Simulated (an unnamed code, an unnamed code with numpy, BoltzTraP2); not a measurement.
# Band extrema and thermoelectric coefficients of Fluorine, part 3 of 3

Wanted: the gap, valleys, effective masses and constant-relaxation-time transport of Fluorine.

unnamed code; DFT PBEsol, scalar-relativistic, plane waves, PAW.

So far, gap on the ground-state mesh (eV): step 2 (a first look on a coarse mesh) 2.27; step 3 (relaxing the atoms, k-mesh 10×10×4, smearing width 0.02 eV) 2.83; step 7 (k-mesh 10×10×4, smearing width 0.01 eV, other band count) 2.83. Also hole density-of-states mass at 300 K (m_e): step 8 (transport from the interpolated bands) 17.7.

## (9) BoltzTraP2 (continued)

Resolved: 1.6 or more steps of the interpolation mesh to the thermal or Fermi wavevector, and some 400 points in the thermal shell; interpolated between the rows of .condtens and .halltens to the stated doping. Transport, by row:

| T (K) | doping (cm^-3, + holes) | mu - E_VBM (eV) | S x (uV/K) | S y (uV/K) | S z (uV/K) | sigma/tau x (1/(Ω m s)) | sigma/tau y (1/(Ω m s)) | sigma/tau z (1/(Ω m s)) | kappa_e/tau x (W/(m K s)) | kappa_e/tau y (W/(m K s)) | kappa_e/tau z (W/(m K s)) | R_H xyz, B along z (cm³/C) | resolved by the mesh |
| --- | --- | --- | --- | --- | --- | --- | --- | --- | --- | --- | --- | --- | --- |
| 250 | -1.00e21 | 2.946 | -73.3 | -72.1 | -83.3 | 4.93e18 | 5.68e18 | 1.95e19 | 2.70e13 | 3.12e13 | 1.12e14 | -0.00627 | yes |
| 250 | -3.00e20 | 2.879 | -138.2 | -136.3 | -139.1 | 1.60e18 | 1.88e18 | 6.06e18 | 8.15e12 | 9.43e12 | 3.34e13 | -0.021 | no |
| 250 | -1.00e20 | 2.841 | -217.2 | -215.8 | -211.7 | 5.46e17 | 6.44e17 | 2.12e18 | 2.65e12 | 3.10e12 | 1.11e13 | -0.0634 | yes |
| 250 | -3.00e19 | 2.809 | -314.2 | -311.6 | -305 | 1.65e17 | 1.96e17 | 6.60e17 | 7.85e11 | 9.32e11 | 3.34e12 | -0.211 | yes |
| 250 | -1.00e19 | 2.784 | -406.7 | -403.6 | -396.1 | 5.53e16 | 6.58e16 | 2.23e17 | 2.60e11 | 3.11e11 | 1.11e12 | -0.63 | yes |
| 250 | -1.00e18 | 2.734 | -604.1 | -600.7 | -592.9 | 5.54e15 | 6.61e15 | 2.25e16 | 2.59e10 | 3.11e10 | 1.11e11 | -6.29 | yes |
| 250 | 1.00e18 | 0.1559 | 927.2 | 793.3 | 841.6 | 8.80e14 | 5.11e15 | 4.26e15 | 4.23e9 | 1.56e10 | 1.63e10 | 0.868 | yes |
| 250 | 1.00e19 | 0.1062 | 729.4 | 595 | 643.3 | 8.81e15 | 5.10e16 | 4.26e16 | 4.30e10 | 1.57e11 | 1.64e11 | 0.0865 | yes |
| 250 | 3.00e19 | 0.0824 | 634.8 | 500.5 | 548.8 | 2.65e16 | 1.53e17 | 1.28e17 | 1.29e11 | 4.70e11 | 4.93e11 | 0.0285 | yes |
| 250 | 1.00e20 | 0.0561 | 531.2 | 397.2 | 445.2 | 8.86e16 | 5.06e17 | 4.26e17 | 4.30e11 | 1.56e12 | 1.64e12 | 0.00819 | yes |
| 250 | 3.00e20 | 0.0314 | 436.8 | 303.8 | 351.3 | 2.69e17 | 1.49e18 | 1.27e18 | 1.28e12 | 4.64e12 | 4.92e12 | 0.00241 | yes |
| 250 | 1.00e21 | 0.002 | 332.9 | 204.4 | 250.1 | 9.39e17 | 4.62e18 | 4.16e18 | 4.23e12 | 1.50e13 | 1.62e13 | 4.25e-4 | yes |
| 500 | -1.00e21 | 2.93 | -129.8 | -128.4 | -145 | 4.59e18 | 5.28e18 | 1.93e19 | 4.37e13 | 5.06e13 | 2.00e14 | -0.00634 | yes |
| 500 | -3.00e20 | 2.848 | -216.3 | -214.3 | -227.7 | 1.48e18 | 1.71e18 | 5.92e18 | 1.33e13 | 1.55e13 | 6.09e13 | -0.0212 | yes |
| 500 | -1.00e20 | 2.791 | -305 | -302.8 | -313.9 | 5.02e17 | 5.85e17 | 2.00e18 | 4.44e12 | 5.16e12 | 2.04e13 | -0.0636 | yes |
| 500 | -3.00e19 | 2.736 | -406.5 | -404.2 | -414.2 | 1.52e17 | 1.77e17 | 6.05e17 | 1.33e12 | 1.55e12 | 6.14e12 | -0.212 | yes |
| 500 | -1.00e19 | 2.688 | -500.5 | -498.2 | -507.9 | 5.07e16 | 5.92e16 | 2.02e17 | 4.44e11 | 5.16e11 | 2.05e12 | -0.636 | yes |
| 500 | -1.00e18 | 2.588 | -698.5 | -696.2 | -705.8 | 5.07e15 | 5.92e15 | 2.02e16 | 4.42e10 | 5.14e10 | 2.04e11 | -6.36 | yes |
| 500 | 1.00e18 | 0.3622 | 964.5 | 878.2 | 903.3 | 1.09e15 | 2.89e15 | 3.14e15 | 6.89e9 | 1.74e10 | 1.57e10 | 0.527 | yes |
| 500 | 1.00e19 | 0.263 | 766.3 | 679.9 | 705 | 1.09e16 | 2.88e16 | 3.14e16 | 6.99e10 | 1.76e11 | 1.58e11 | 0.0528 | yes |
| 500 | 3.00e19 | 0.2156 | 671.6 | 585.3 | 610.3 | 3.26e16 | 8.64e16 | 9.42e16 | 2.10e11 | 5.28e11 | 4.74e11 | 0.0176 | yes |
| 500 | 1.00e20 | 0.1635 | 567.8 | 481.7 | 506.6 | 1.09e17 | 2.87e17 | 3.13e17 | 7.01e11 | 1.76e12 | 1.58e12 | 0.00524 | yes |
| 500 | 3.00e20 | 0.1156 | 472.8 | 387.6 | 412.1 | 3.28e17 | 8.52e17 | 9.35e17 | 2.11e12 | 5.27e12 | 4.72e12 | 0.00172 | yes |
| 500 | 1.00e21 | 0.0617 | 368 | 285.5 | 308.6 | 1.10e18 | 2.74e18 | 3.06e18 | 7.10e12 | 1.75e13 | 1.56e13 | 4.97e-4 | yes |
| 750 | -1.00e21 | 2.901 | -172 | -171.1 | -187.5 | 4.13e18 | 4.74e18 | 1.83e19 | 5.25e13 | 6.05e13 | 2.41e14 | -0.00653 | yes |
| 750 | -3.00e20 | 2.8 | -265.9 | -264.5 | -280.9 | 1.32e18 | 1.52e18 | 5.63e18 | 1.62e13 | 1.87e13 | 7.51e13 | -0.0217 | yes |
| 750 | -1.00e20 | 2.723 | -357.4 | -355.9 | -371.8 | 4.49e17 | 5.19e17 | 1.90e18 | 5.43e12 | 6.29e12 | 2.53e13 | -0.0652 | yes |
| 750 | -3.00e19 | 2.642 | -460 | -458.4 | -474.1 | 1.36e17 | 1.57e17 | 5.71e17 | 1.63e12 | 1.89e12 | 7.63e12 | -0.217 | yes |
| 750 | -1.00e19 | 2.571 | -554.3 | -552.7 | -568.4 | 4.52e16 | 5.24e16 | 1.90e17 | 5.45e11 | 6.31e11 | 2.55e12 | -0.651 | yes |
| 750 | -1.00e18 | 2.421 | -752.6 | -750.9 | -766.5 | 4.53e15 | 5.24e15 | 1.90e16 | 5.44e10 | 6.31e10 | 2.54e11 | -6.51 | yes |
| 750 | 1.00e18 | 0.5848 | 985.7 | 930.6 | 933.5 | 1.07e15 | 2.08e15 | 2.39e15 | 8.56e9 | 1.93e10 | 1.46e10 | 1.44 | yes |
| 750 | 1.00e19 | 0.4359 | 787.3 | 732.2 | 735.1 | 1.07e16 | 2.08e16 | 2.39e16 | 8.57e10 | 1.94e11 | 1.46e11 | 0.144 | yes |
| 750 | 3.00e19 | 0.3649 | 692.6 | 637.6 | 640.4 | 3.20e16 | 6.22e16 | 7.17e16 | 2.57e11 | 5.81e11 | 4.38e11 | 0.0481 | yes |
| 750 | 1.00e20 | 0.2869 | 588.8 | 533.9 | 536.6 | 1.07e17 | 2.07e17 | 2.39e17 | 8.57e11 | 1.93e12 | 1.46e12 | 0.0145 | yes |
| 750 | 3.00e20 | 0.2154 | 493.9 | 439.6 | 442 | 3.20e17 | 6.17e17 | 7.13e17 | 2.58e12 | 5.80e12 | 4.37e12 | 0.00486 | yes |
| 750 | 1.00e21 | 0.1358 | 389.7 | 336.9 | 338.2 | 1.07e18 | 2.02e18 | 2.34e18 | 8.63e12 | 1.92e13 | 1.45e13 | 0.00151 | yes |

## (10) Transport again, with the gap or the interpolation changed

Another number of star functions tests whether the interpolation has settled.

This step: DFT PBEsol, scalar-relativistic, plane waves, PAW (unnamed code with numpy post-processing).

Mean of the diagonal. The Seebeck coefficient by n-type doping:

| n-type doping (cm^-3) | 300 K (μV/K) | 600 K (μV/K) | 900 K (μV/K) |
| --- | --- | --- | --- |
| 1.0e17 | -826 | -924 | -980 |
| 1.0e18 | -628 | -726 | -781 |
| 3.0e18 | -534 | -631 | -686 |
| 1.0e19 | -430 | -528 | -583 |
| 3.0e19 | -338 | -434 | -488 |
| 1.0e20 | -239 | -332 | -386 |
| 3.0e20 | -158 | -242 | -293 |
| 1.0e21 | -88.6 | -153 | -197 |

Mean of the diagonal. Table of Seebeck coefficient by p-type doping:

| p-type doping (cm^-3) | 300 K (μV/K) | 600 K (μV/K) | 900 K (μV/K) |
| --- | --- | --- | --- |
| 1.0e17 | 1070 | 1130 | 1162 |
| 1.0e18 | 872 | 931 | 964 |
| 3.0e18 | 777 | 837 | 869 |
| 1.0e19 | 673 | 733 | 766 |
| 3.0e19 | 579 | 638 | 671 |
| 1.0e20 | 475 | 534 | 567 |
| 3.0e20 | 381 | 440 | 473 |
| 1.0e21 | 278 | 336 | 369 |

Settings: bands on 14×14×6 points, 4214 star functions (12 a point), sums on 99×99×40; no shift of the gap.

For p-type 1e18 cm⁻³ at 900 K the Seebeck coefficient goes from 964 to 964 µV/K.

## (11) Another input tried, k-mesh 10×10×4

In this try the input is made faulty on purpose, to show what that does.

An input tried on the way.

This step: DFT PBEsol, scalar-relativistic, plane waves, PAW (unnamed code).

Input file input.yaml:

```yaml
crystal:
  lattice:
    - [2.75, -1.64, 0.0]
    - [2.75, 1.64, 0.0]
    - [-1.536012, 0.0, 7.120017]
  atoms:
    - { symbol: F, position: [0.0628557908, 0.0628557908, 0.0942132704] }
    - { symbol: F, position: [0.9371442092, 0.9371442092, 0.9057867296] }
    - { symbol: F, position: [0.4997125422, 0.4997125422, 0.59610922] }
    - { symbol: F, position: [0.5002874578, 0.5002874578, 0.40389078] }
kpoints:
  mp_grid: { grid: [10, 10, 4] }
hamiltonian:
  xc: pbesol
scf:
  occupations: { method: gaussian, width: 0.02 }
output:
  forces: true
  stress: true
  eigenvalues: true
  eigenstates: { kpoints: [[0, 0, 0]], nscf_kmesh: { grid: [4, 4, 4] } }
```

Started as:

```sh
> dft run input.yaml --threads 2 --pin off --max-ram 5120MiB --backend cpu --events-out ev --progress --plain --runs-dir out
```

The job ended after 0.06 s (2 threads of Arm Neoverse V2, shared host; peak memory 0.067 GiB).

The program refused the input before any cycle.

The program's message: “Error: inconsistent input (output.eigenstates.nscf_kmesh, output.eigenstates.kpoints): are both given — the table is made on a mesh or at listed k-points; remove one”

The fault put into the input: a mesh and a list of points at once; the table takes one of them.

## (12) Results

| Quantity | Value |
| --- | --- |
| gap | 2.830 eV, direct |
| valence-band maximum | Γ |
| conduction-band minimum | Γ |
| electron masses (mₑ) | 1.17, 3.67, 4.36 |
| hole masses along [100], from the top branch down (mₑ) | 3.76 |
| hole masses along [001], from the top branch down (mₑ) | 6.83, 14.5 |
| Seebeck coefficient at 300 K, n-type 1e19 cm⁻³ (x, y, z) | -432, -430, -427 µV/K |
| Seebeck coefficient at 300 K, p-type 1e19 cm⁻³ (x, y, z) | 742, 617, 662 µV/K |

Fluorine has a direct gap of 2.83 eV at this level, from Γ to Γ, with conductivity masses of 2.2 mₑ (from the curvature) for electrons and 8.9 mₑ (thermal average) for holes. The conduction valley is strongly anisotropic: its heaviest mass is 3.7 times its lightest. At 1e20 cm⁻³ and 300 K the power factor over τ is about equal for electrons and holes. Between 1e17 and 1e18 cm⁻³ the Seebeck coefficient of holes falls by 198 µV/K, the (k/e) ln 10 = 198 µV/K a decade of a non-degenerate gas. At 300 K and 1e18 cm⁻³ the holes give a Lorenz number of 1.30e-8 V²/K², against 1.86e-8 for one parabolic band: bands that are flat along one direction or narrow against kT pull it down (1.49e-8 in two dimensions). Holes this heavy tend to trap themselves as small polarons, for which band transport fails. Semilocal functionals usually give gaps that are too small, and light masses that are too light along with them. A zone-centre mode is imaginary: this structure is unstable and would distort. Heavy hole masses rest on level differences of a few meV, which the changing plane-wave count disturbs at this cutoff; they can be off by a quarter.

[Launcher and loader lines and one remark on files are left out of these logs.]

[Logs are printed without paths, hosts, clocks, repeated set-up lines and the standing remarks that a program may print on its own settings, such as how far it seeks lower states.]

[Hosts, paths, dates, database ids (printed as entryN), source tags and the programs' standing remarks are cut or masked in the printed files.]
